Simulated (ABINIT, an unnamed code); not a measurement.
# A GW chain in ABINIT: BeSe (F-43m), part 2 of 3

Aim: the G0W0 gap of BeSe (F-43m) on PBE, step by step.

ABINIT 10.8.3.22 (patched build); PBE and many-body steps on it, plane waves. Known limits of the many-body steps: not at the basis limit; exchange with frozen shells missing; no spin-orbit coupling; coarse k mesh.

So far. Step 2 (Ground state): The gap is indirect, with the least direct gap 2.16 eV higher.

The database entry behind the starting cell differs from later determinations by our own check (about 1.3 % short), so it need not match the best structure at ambient conditions.

**3. Bands along the symmetry lines**

Level of this step: DFT, PBE, plane waves, norm-conserving pseudopotentials (ABINIT).

Levels along a band path, at the cheap level, show where the edges lie and whether the meshes to come will hold them.

run.abi

```
acell 3*1.0 Angstrom
rprim 
  -0.000000000000 2.535000000000 2.535000000000
  2.535000000000 0.000000000000 2.535000000000
  2.535000000000 2.535000000000 -0.000000000000
ntypat 2
znucl 4 34
natom 2
typat 1 2
xred 
  0.000000000000 0.000000000000 0.000000000000
  0.250000000000 0.250000000000 0.250000000000
pp_dirpath "pseudos"
pseudos "Be.upf, Se.upf"
ecut 39
iscf -2
irdden 1
kptopt 0
nkpt 50
kpt 
  0.00000000 0.00000000 0.00000000
  -0.06250000 -0.06250000 0.00000000
  -0.12500000 -0.12500000 0.00000000
  -0.18750000 -0.18750000 0.00000000
  -0.25000000 -0.25000000 0.00000000
  -0.31250000 -0.31250000 0.00000000
  -0.37500000 -0.37500000 0.00000000
  -0.43750000 -0.43750000 0.00000000
  -0.50000000 -0.50000000 0.00000000
  -0.48437500 -0.48437500 0.03125000
  -0.46875000 -0.46875000 0.06250000
  -0.45312500 -0.45312500 0.09375000
  -0.43750000 -0.43750000 0.12500000
  -0.42187500 -0.42187500 0.15625000
  -0.40625000 -0.40625000 0.18750000
  -0.39062500 -0.39062500 0.21875000
  -0.37500000 -0.37500000 0.25000000
  -0.37500000 0.00000000 0.37500000
  -0.32812500 0.00000000 0.32812500
  -0.28125000 0.00000000 0.28125000
  -0.23437500 0.00000000 0.23437500
  -0.18750000 0.00000000 0.18750000
  -0.14062500 0.00000000 0.14062500
  -0.09375000 0.00000000 0.09375000
  -0.04687500 0.00000000 0.04687500
  0.00000000 0.00000000 0.00000000
  0.00000000 0.00000000 0.06250000
  0.00000000 0.00000000 0.12500000
  0.00000000 0.00000000 0.18750000
  0.00000000 0.00000000 0.25000000
  0.00000000 0.00000000 0.31250000
  0.00000000 0.00000000 0.37500000
  0.00000000 0.00000000 0.43750000
  0.00000000 0.00000000 0.50000000
  -0.06250000 -0.03125000 0.46875000
  -0.12500000 -0.06250000 0.43750000
  -0.18750000 -0.09375000 0.40625000
  -0.25000000 -0.12500000 0.37500000
  -0.31250000 -0.15625000 0.34375000
  -0.37500000 -0.18750000 0.31250000
  -0.43750000 -0.21875000 0.28125000
  -0.50000000 -0.25000000 0.25000000
  -0.50000000 -0.28125000 0.21875000
  -0.50000000 -0.31250000 0.18750000
  -0.50000000 -0.34375000 0.15625000
  -0.50000000 -0.37500000 0.12500000
  -0.50000000 -0.40625000 0.09375000
  -0.50000000 -0.43750000 0.06250000
  -0.50000000 -0.46875000 0.03125000
  -0.50000000 -0.50000000 0.00000000
istwfk *1
nband 17
nbdbuf 2
tolwfr 1e-08
nstep 40
prtwf 0
prtvol 0
indata_prefix "in"
outdata_prefix "out"
tmpdata_prefix "tmp"
```

The run is started by

```sh
> abinit run.abi > log
```

Numbers of over 12 decimals in the logs are rounded to 6 here.

What it wrote:

```text
.Version 10.8.3.22 of ABINIT. v10.8.2 released Aug 2026.

 Symmetries : space group F-4 3 m (#216); Bravais cF (face-center cubic)
[... echo of the input left out ...]
== DATASET  1 ==================================================================
-   mpi_nproc: 1, omp_nthreads: -1 (-1 if OMP is not activated)

--- !DatasetInfo
iteration_state: {dtset: 1, }
dimensions: {natom: 2, nkpt: 50, mband: 17, nsppol: 1, nspinor: 1, nspden: 1, mpw: 2637, }
cutoff_energies: {ecut:  39.0, pawecutdg:  -1.0, }
electrons: {nelect:   2.00000000E+01, charge:   0.00000000E+00, occopt:   1.00000000E+00, tsmear:   1.00000000E-02, }

 Real(R)+Recip(G) space primitive vectors, cartesian coordinates (Bohr,Bohr^-1):
 R(1)=  0.0000000  4.7904557  4.7904557  G(1)= -0.1043742  0.1043742  0.1043742
 R(2)=  4.7904557  0.0000000  4.7904557  G(2)=  0.1043742 -0.1043742  0.1043742
 R(3)=  4.7904557  4.7904557  0.0000000  G(3)=  0.1043742  0.1043742 -0.1043742
 Unit cell volume ucvol=  2.1986722E+02 bohr^3
 Angles (23,13,12)=  6.00000000E+01  6.00000000E+01  6.00000000E+01 degrees

 getcut: wavevector=  0.0000  0.0000  0.0000  ngfft=  40  40  40
         ecut(hartree)=     39.000   => boxcut(ratio)=   2.10025

--- Pseudopotential description ------------------------------------------------
- Be Generated using ONCVPSP code by D. R. Hamann
-  4.00000   4.00000  171031                  znucl, zion, pspdat
12 -101130 1 -1 1358                          pspcod,pspxc,lmax,lloc,mmax
     nproj     2     2     0
  pspatm : epsatm=    3.09777737
         --- l  ekb(1:nproj) -->
             0   -6.963791   -2.566656
             1   -2.597416   -0.573818
 pspatm: atomic psp has been read  and splines computed

- Se Generated using ONCVPSP code by D. R. Hamann
- 34.00000  16.00000  171031                  znucl, zion, pspdat
12 -101130 2 -1 1214                          pspcod,pspxc,lmax,lloc,mmax
     nproj     2     2     2
  pspatm : epsatm=   29.53331881
         --- l  ekb(1:nproj) -->
             0    8.980642    1.012006
[...]
pspatm: atomic psp has been read  and splines computed

--------------------------------------------------------------------------------

================================================================================
 prteigrs : about to open file out_EIG
 Non-SCF case, kpt    1 (  0.00000  0.00000  0.00000), residuals and eigenvalues=
  3.15E-09  8.97E-10  1.87E-09  5.22E-09  3.07E-09  4.83E-09  3.47E-09  1.43E-09
  2.21E-09  3.03E-09  2.36E-09  2.90E-09  4.57E-09  8.71E-09  3.71E-09  9.73E-09
  1.09E-07
 -3.5087E+00 -1.5711E+00 -1.5711E+00 -1.5711E+00 -1.5708E+00 -1.5708E+00
 -3.6727E-01  1.5048E-01  1.5048E-01  1.5048E-01  3.2313E-01  3.3511E-01
  3.3511E-01  3.3511E-01  6.0338E-01  6.1793E-01  6.1793E-01
 Non-SCF case, kpt    2 ( -0.06250 -0.06250  0.00000), residuals and eigenvalues=
[...]
Non-SCF case, kpt    3 ( -0.12500 -0.12500  0.00000), residuals and eigenvalues=
[...]
1.61E-05
[...]
3.7267E-01  3.7267E-01  5.2667E-01  6.3042E-01  6.3131E-01
[...]
Non-SCF case, kpt   49 ( -0.50000 -0.46875  0.03125), residuals and eigenvalues=
[...]
5.9091E-01  5.9246E-01  7.0194E-01  7.0334E-01  7.5878E-01
 Non-SCF case, kpt   50 ( -0.50000 -0.50000  0.00000), residuals and eigenvalues=
[...]
-3.5087E+00 -1.5711E+00 -1.5710E+00 -1.5710E+00 -1.5708E+00 -1.5708E+00
 -2.9557E-01 -4.4283E-02  4.7209E-02  4.7209E-02  2.4369E-01  3.0482E-01
  5.9517E-01  5.9517E-01  7.0882E-01  7.1081E-01  7.6549E-01

--- !ResultsGS
iteration_state: {dtset: 1, }
comment   : Summary of ground state results
lattice_vectors:
- [ -0.0000000,   4.7904557,   4.7904557, ]
- [  4.7904557,   0.0000000,   4.7904557, ]
- [  4.7904557,   4.7904557,  -0.0000000, ]
lattice_lengths: [   6.77473,    6.77473,    6.77473, ]
lattice_angles: [ 60.000,  60.000,  60.000, ] # degrees, (23, 13, 12)
lattice_volume:   2.1986722E+02
convergence: {deltae:  0.000E+00, res2:  0.000E+00, residm:  9.963E-09, diffor:  0.000E+00, }
etotal    :  -1.35248268E+02
entropy   :   0.00000000E+00
fermie    :   1.50479121E-01
cartesian_stress_tensor: null
pressure_GPa: null
xred      :
- [  0.0000E+00,   0.0000E+00,   0.0000E+00, Be]
- [  2.5000E-01,   2.5000E-01,   2.5000E-01, Se]
cartesian_forces: null
force_length_stats: {min: null, max: null, mean: null, }

 Integrated electronic density in atomic spheres:
 ------------------------------------------------
 Atom  Sphere_radius  Integrated_density
[...]
================================================================================

 ----iterations are completed or convergence reached----

 Mean square residual over all n,k,spin=   44.974E-10; max=  99.628E-10
 reduced coordinates (array xred) for    2 atoms
       0.000000000000      0.000000000000      0.000000000000
       0.250000000000      0.250000000000      0.250000000000

 cartesian coordinates (angstrom) at end:
    1      0.000000     0.000000     0.000000
    2      1.267500     1.267500     1.267500
 length scales=  1.889726125908  1.889726125908  1.889726125908 bohr
              =  1.000000000000  1.000000000000  1.000000000000 angstroms
 prteigrs : about to open file out_EIG
 Eigenvalues (hartree) for nkpt=  50  k points:
 kpt#   1, nband= 17, wtk=  1.00000, kpt=  0.0000  0.0000  0.0000 (reduced coord)
[...]
kpt#   2, nband= 17, wtk=  1.00000, kpt= -0.0625 -0.0625  0.0000 (reduced coord)
[...]
kpt#   3, nband= 17, wtk=  1.00000, kpt= -0.1250 -0.1250  0.0000 (reduced coord)
[...]
kpt#  49, nband= 17, wtk=  1.00000, kpt= -0.5000 -0.4687  0.0313 (reduced coord)
[...]
0.75878
 kpt#  50, nband= 17, wtk=  1.00000, kpt= -0.5000 -0.5000  0.0000 (reduced coord)
  -3.50872   -1.57110   -1.57101   -1.57101   -1.57083   -1.57077   -0.29557   -0.04428
   0.04721    0.04721    0.24369    0.30482    0.59517    0.59517    0.70882    0.71081
   0.76549

== END DATASET(S) ==============================================================
================================================================================

 -outvars: echo values of variables after computation  --------
            nband          17
             nkpt          50
          spgroup         216
 [... the other variables as echoed above ...]

 Calculation completed.
```

This step gave:

```
gap                        : 2.536 eV
k of the valence top       : 0, 0, 0
k of the conduction bottom : -0.5, -0.5, 0
least direct gap           : 4.698 eV
```

The gap is 2.536 eV, as in the run before at this level.

The electronic bands at the labelled points (eV, zero at the top of the highest filled band):

```csv
point,band 7,band 8,band 9,band 10,band 11,band 12,band 13,band 14
Γ,-14.09,0.00,0.00,0.00,4.70,5.02,5.02,5.02
halfway,-13.27,-3.03,-1.75,-1.75,3.75,5.88,8.19,8.19
X,-12.14,-5.30,-2.81,-2.81,2.54,4.20,12.10,12.10
halfway,-12.13,-5.18,-3.37,-2.69,3.05,4.86,11.39,11.53
U,-12.15,-4.85,-4.26,-2.35,3.72,6.93,9.95,10.39
jump to K,-12.15,-4.85,-4.26,-2.35,3.72,6.93,9.95,10.39
halfway,-13.21,-3.79,-2.32,-0.66,5.47,6.23,6.70,8.00
Γ,-14.09,0.00,0.00,0.00,4.70,5.02,5.02,5.02
halfway,-13.48,-3.55,-0.67,-0.67,4.64,5.96,5.96,8.65
L,-12.64,-5.98,-1.14,-1.14,4.51,6.00,6.00,10.15
halfway,-12.39,-5.47,-3.00,-1.99,5.51,5.84,8.56,9.93
W,-12.10,-4.58,-4.03,-3.50,6.20,7.30,7.40,8.30
halfway,-12.12,-5.06,-3.32,-3.19,3.79,5.27,10.28,10.81
X,-12.14,-5.30,-2.81,-2.81,2.54,4.20,12.10,12.10
```

The electronic bands as a text plot (rows in eV, shown from -8.0 to 8.5 only):

```
    8.2 |     ++            +++++                        ++
    7.5 |                   ++++ ++        +         +    ++
    6.8 |    +            +   +++  ++               +    + +
    6.1 |  +++++         +      +++      ++ +++++++++ +++++ +
    5.4 | +     ++      +     ++++++++  ++++         +++   + +
    4.7 |++++     +    +    ++     ++++++++++++++++++       + ++
    4.1 |    +++   ++++   ++                                 +  +
    3.4 |       ++     +++                                    +
    2.7 |         +++++                                        ++
    2.0 |
    1.3 |
    0.6 |
   -0.1 |**                      **********
   -0.8 |  **                 ***  ***     ******
   -1.5 |  *****            **   ****    **      *****
   -2.1 |    *  **       ***    *          *        ****
   -2.8 |     **  *******     ** **                   * *     ***
   -3.5 |              **   **  *           *          * *****
   -4.2 |       **       ***  **             **         ****
   -4.9 |         ***  *******                         *********
   -5.6 |            **                        **   ***         *
   -6.3 |                                        ***
   -7.0 |
   -7.7 |
         Γ           X  U|K            Γ         L        W     X
```

**4. Empty states on the mesh, 4×4×4 mesh, 36 bands**

The sums over transitions need many empty states on a uniform mesh; this step solves for them.

run.abi

```
acell 3*1.0 Angstrom
rprim 
  -0.000000000000 2.535000000000 2.535000000000
  2.535000000000 0.000000000000 2.535000000000
  2.535000000000 2.535000000000 -0.000000000000
ntypat 2
znucl 4 34
natom 2
typat 1 2
xred 
  0.000000000000 0.000000000000 0.000000000000
  0.250000000000 0.250000000000 0.250000000000
pp_dirpath "pseudos"
pseudos "Be.upf, Se.upf"
ecut 39
ngkpt 4 4 4
nshiftk 1
shiftk 0 0 0
kptopt 1
chksymbreak 0
iscf -2
irdden 1
istwfk *1
nband 36
nbdbuf 4
tolwfr 1e-09
nstep 60
prtvol 0
indata_prefix "in"
outdata_prefix "out"
tmpdata_prefix "tmp"
```

The run is started by

```sh
> abinit run.abi > log
```

What it wrote:

```text
.Version 10.8.3.22 of ABINIT. v10.8.2 released Aug 2026.

 Symmetries : space group F-4 3 m (#216); Bravais cF (face-center cubic)
[... echo of the input left out ...]
== DATASET  1 ==================================================================
-   mpi_nproc: 1, omp_nthreads: -1 (-1 if OMP is not activated)

--- !DatasetInfo
iteration_state: {dtset: 1, }
dimensions: {natom: 2, nkpt: 8, mband: 36, nsppol: 1, nspinor: 1, nspden: 1, mpw: 2637, }
cutoff_energies: {ecut:  39.0, pawecutdg:  -1.0, }
electrons: {nelect:   2.00000000E+01, charge:   0.00000000E+00, occopt:   1.00000000E+00, tsmear:   1.00000000E-02, }

 Real(R)+Recip(G) space primitive vectors, cartesian coordinates (Bohr,Bohr^-1):
 R(1)=  0.0000000  4.7904557  4.7904557  G(1)= -0.1043742  0.1043742  0.1043742
 R(2)=  4.7904557  0.0000000  4.7904557  G(2)=  0.1043742 -0.1043742  0.1043742
 R(3)=  4.7904557  4.7904557  0.0000000  G(3)=  0.1043742  0.1043742 -0.1043742
 Unit cell volume ucvol=  2.1986722E+02 bohr^3
 Angles (23,13,12)=  6.00000000E+01  6.00000000E+01  6.00000000E+01 degrees

 getcut: wavevector=  0.0000  0.0000  0.0000  ngfft=  40  40  40
         ecut(hartree)=     39.000   => boxcut(ratio)=   2.10025

--- Pseudopotential description ------------------------------------------------
- Be Generated using ONCVPSP code by D. R. Hamann
-  4.00000   4.00000  171031                  znucl, zion, pspdat
12 -101130 1 -1 1358                          pspcod,pspxc,lmax,lloc,mmax
     nproj     2     2     0
  pspatm : epsatm=    3.09777737
         --- l  ekb(1:nproj) -->
             0   -6.963791   -2.566656
             1   -2.597416   -0.573818
 pspatm: atomic psp has been read  and splines computed

- Se Generated using ONCVPSP code by D. R. Hamann
- 34.00000  16.00000  171031                  znucl, zion, pspdat
12 -101130 2 -1 1214                          pspcod,pspxc,lmax,lloc,mmax
     nproj     2     2     2
  pspatm : epsatm=   29.53331881
         --- l  ekb(1:nproj) -->
             0    8.980642    1.012006
[...]
pspatm: atomic psp has been read  and splines computed

--------------------------------------------------------------------------------

================================================================================
 prteigrs : about to open file out_EIG
 Non-SCF case, kpt    1 (  0.00000  0.00000  0.00000), residuals and eigenvalues=
  2.43E-10  2.56E-10  3.16E-10  3.68E-10  2.88E-10  4.21E-10  8.45E-11  1.22E-10
  2.79E-10  5.09E-10  1.18E-10  1.30E-10  2.70E-10  5.76E-10  4.39E-10  2.96E-10
  8.81E-10  6.28E-11  1.43E-10  6.98E-10  7.81E-10  3.95E-10  4.99E-10  6.06E-10
[...]
4.26E-06  5.48E-06  1.59E-05  6.32E-05
 -3.5087E+00 -1.5711E+00 -1.5711E+00 -1.5711E+00 -1.5708E+00 -1.5708E+00
 -3.6727E-01  1.5048E-01  1.5048E-01  1.5048E-01  3.2313E-01  3.3511E-01
  3.3511E-01  3.3511E-01  6.0338E-01  6.1793E-01  6.1793E-01  6.9316E-01
  6.9316E-01  6.9316E-01  8.5653E-01  1.2109E+00  1.2109E+00  1.2109E+00
  1.3749E+00  1.3749E+00  1.3749E+00  1.4392E+00  1.4392E+00  1.4422E+00
  1.4422E+00  1.4422E+00  1.8045E+00  1.8415E+00  1.8415E+00  1.8416E+00
 prteigrs : prtvol=0 or 1, do not print more k-points.

--- !ResultsGS
iteration_state: {dtset: 1, }
comment   : Summary of ground state results
lattice_vectors:
- [ -0.0000000,   4.7904557,   4.7904557, ]
- [  4.7904557,   0.0000000,   4.7904557, ]
- [  4.7904557,   4.7904557,  -0.0000000, ]
lattice_lengths: [   6.77473,    6.77473,    6.77473, ]
lattice_angles: [ 60.000,  60.000,  60.000, ] # degrees, (23, 13, 12)
lattice_volume:   2.1986722E+02
convergence: {deltae:  0.000E+00, res2:  0.000E+00, residm:  9.752E-10, diffor:  0.000E+00, }
etotal    :  -1.35248268E+02
entropy   :   0.00000000E+00
fermie    :   1.50479121E-01
cartesian_stress_tensor: null
pressure_GPa: null
xred      :
- [  0.0000E+00,   0.0000E+00,   0.0000E+00, Be]
- [  2.5000E-01,   2.5000E-01,   2.5000E-01, Se]
cartesian_forces: null
force_length_stats: {min: null, max: null, mean: null, }

 Integrated electronic density in atomic spheres:
 ------------------------------------------------
 Atom  Sphere_radius  Integrated_density
[...]
================================================================================

 ----iterations are completed or convergence reached----

 Mean square residual over all n,k,spin=   45.103E-11; max=  97.518E-11
 reduced coordinates (array xred) for    2 atoms
       0.000000000000      0.000000000000      0.000000000000
       0.250000000000      0.250000000000      0.250000000000

 cartesian coordinates (angstrom) at end:
    1      0.000000     0.000000     0.000000
    2      1.267500     1.267500     1.267500
 length scales=  1.889726125908  1.889726125908  1.889726125908 bohr
              =  1.000000000000  1.000000000000  1.000000000000 angstroms
 prteigrs : about to open file out_EIG
 Eigenvalues (hartree) for nkpt=   8  k points:
 kpt#   1, nband= 36, wtk=  0.01563, kpt=  0.0000  0.0000  0.0000 (reduced coord)
[...]
0.61793    0.69316    0.69316    0.69316    0.85653    1.21086    1.21086    1.21086
   1.37494    1.37494    1.37494    1.43915    1.43915    1.44220    1.44220    1.44220
   1.80451    1.84153    1.84154    1.84156
 prteigrs : prtvol=0 or 1, do not print more k-points.

== END DATASET(S) ==============================================================
================================================================================

 -outvars: echo values of variables after computation  --------
            nband          36
             nkpt           8
          spgroup         216
 [... the other variables as echoed above ...]

 Calculation completed.
```

This step gave:

| Property | Result |
| --- | --- |
| gap | 2.536 eV |
| k of the valence top | 0, 0, 0 |
| k of the conduction bottom | 0.5, 0.5, 0 |
| least direct gap | 4.698 eV |
| k points computed | 8 |
| lowest point of the top converged band, above the valence top | 34.77 eV |

On this mesh the gap is 2.536 eV.

**5. Screening, 4×4×4 mesh, 32 bands, screening to 98 eV**

The RPA dielectric matrix is built and inverted for each q.

This step: RPA screening on PBE, plane waves, norm-conserving pseudopotentials.

run.abi, as its differences from that of step 4:

```diff
@@ -20,10 +20,11 @@
 chksymbreak 0
-iscf -2
-irdden 1
 istwfk *1
-nband 36
-nbdbuf 4
-tolwfr 1e-09
-nstep 60
-prtvol 0
+occopt 1
+irdwfk 1
+optdriver 3
+nband 32
+ecuteps 3.6
+inclvkb 2
+awtr 1
+symchi 1
 indata_prefix "in"
```

The run is started by

```sh
> abinit run.abi > log
```

What it wrote:

```text
.Version 10.8.3.22 of ABINIT. v10.8.2 released Aug 2026.

 Symmetries : space group F-4 3 m (#216); Bravais cF (face-center cubic)
[... echo of the input left out ...]
== DATASET  1 ==================================================================
-   mpi_nproc: 1, omp_nthreads: -1 (-1 if OMP is not activated)

--- !DatasetInfo
iteration_state: {dtset: 1, }
dimensions: {natom: 2, nkpt: 8, mband: 32, nsppol: 1, nspinor: 1, nspden: 1, mpw: 2637, }
cutoff_energies: {ecut:  39.0, pawecutdg:  -1.0, }
electrons: {nelect:   2.00000000E+01, charge:   0.00000000E+00, occopt:   1.00000000E+00, tsmear:   1.00000000E-02, }

 SCREENING: Calculation of the susceptibility and dielectric matrices

 Based on a program developped by R.W. Godby, V. Olevano, G. Onida, and L. Reining.
 Incorporated in ABINIT by V. Olevano, G.-M. Rignanese, and M. Torrent.
.Using double precision arithmetic ; gwpc =  8

[... cell and pseudopotentials left out ...]
--------------------------------------------------------------------------------

 ==== K-mesh for the wavefunctions ====
 Number of points in the irreducible wedge :     8
[... list of points left out ...]
 Together with 24 symmetry operations and time-reversal symmetry
 yields    64 points in the full Brillouin Zone.

 ==== Q-mesh for the screening function ====
 Number of points in the irreducible wedge :     8
[... list of points left out ...]
 Together with 24 symmetry operations and time-reversal symmetry
 yields    64 points in the full Brillouin Zone.

 setmesh: FFT mesh size selected  =    25x   25x   25
          total number of points  =        15625

 vcoul_init : cutoff-mode = AUXILIARY_FUNCTION
 q-points for optical limit:   1
     1)      0.000010    0.000020    0.000030

- screening: taking advantage of time-reversal symmetry
- Maximum band index for partially occupied states nbvw = 10
- Remaining bands to be divided among processors   nbcw = 22
- Number of bands treated by each node ~22

 Number of electrons calculated from density =   20.0000; Expected =   20.0000
 average of density, n =  0.090964
 r_s =    1.3794
 omega_plasma =   29.0931 [eV]

 calculating chi0 at frequencies [eV] :
  1    0.000000E+00    0.000000E+00
  2    0.000000E+00    2.909312E+01

--------------------------------------------------------------------------------
  q-point number  1        q = ( 0.000000, 0.000000, 0.000000) [r.l.u.]
--------------------------------------------------------------------------------
[... chi0 elements left out ...]
 For q-point:  0.000010 0.000020 0.000030
  dielectric constant =   6.8899
  dielectric constant without local fields =   7.8699

  Average fulfillment of the sum rule on Im[epsilon] for q-point    1 :     32.60  [%]
[... wings left out ...]
  q-point number  2        q = ( 0.250000, 0.000000, 0.000000) [r.l.u.]
--------------------------------------------------------------------------------
[... chi0 elements left out ...]
  Average fulfillment of the sum rule on Im[epsilon] for q-point    2 :     46.26  [%]

 [... 6 further q-points ...]
```

This step gave:

- ε∞ with local fields, on this mesh, along the program's q direction: 6.890
- the same without local fields: 7.870
- plasma frequency: 29.09 eV
- plane waves in the screening matrix: 65

Local fields lower ε∞ by 12 %. On a Γ-centred mesh this coarse the value itself is usually too large, while a short band sum pulls it down.

(Continued in part 3 of 3.)

[Paths, hosts, dates, memory and timing lines, banners, echoed tables and standing remarks are left out of the program output.]

[Logs are printed without paths, hosts, clocks, repeated set-up lines and the standing remarks that a program may print on its own settings, such as how far it seeks lower states.]

[Runs of the session that timed out or met a known fault of the program may be left out.]

[Hosts, paths, dates, database ids (printed as entryN), source tags and the programs' standing remarks are cut or masked in the printed files.]

[G0W0 gaps are taken among the corrected bands and points alone; a level outside them can change the order at an edge.]

[Where the unnamed code stands beside ABINIT at settings called matched, ABINIT's density can come from a denser mesh and the files from another edition; pairs whose starting gaps differed by over 0.03 eV were left out, so agreement reads better than it is.]
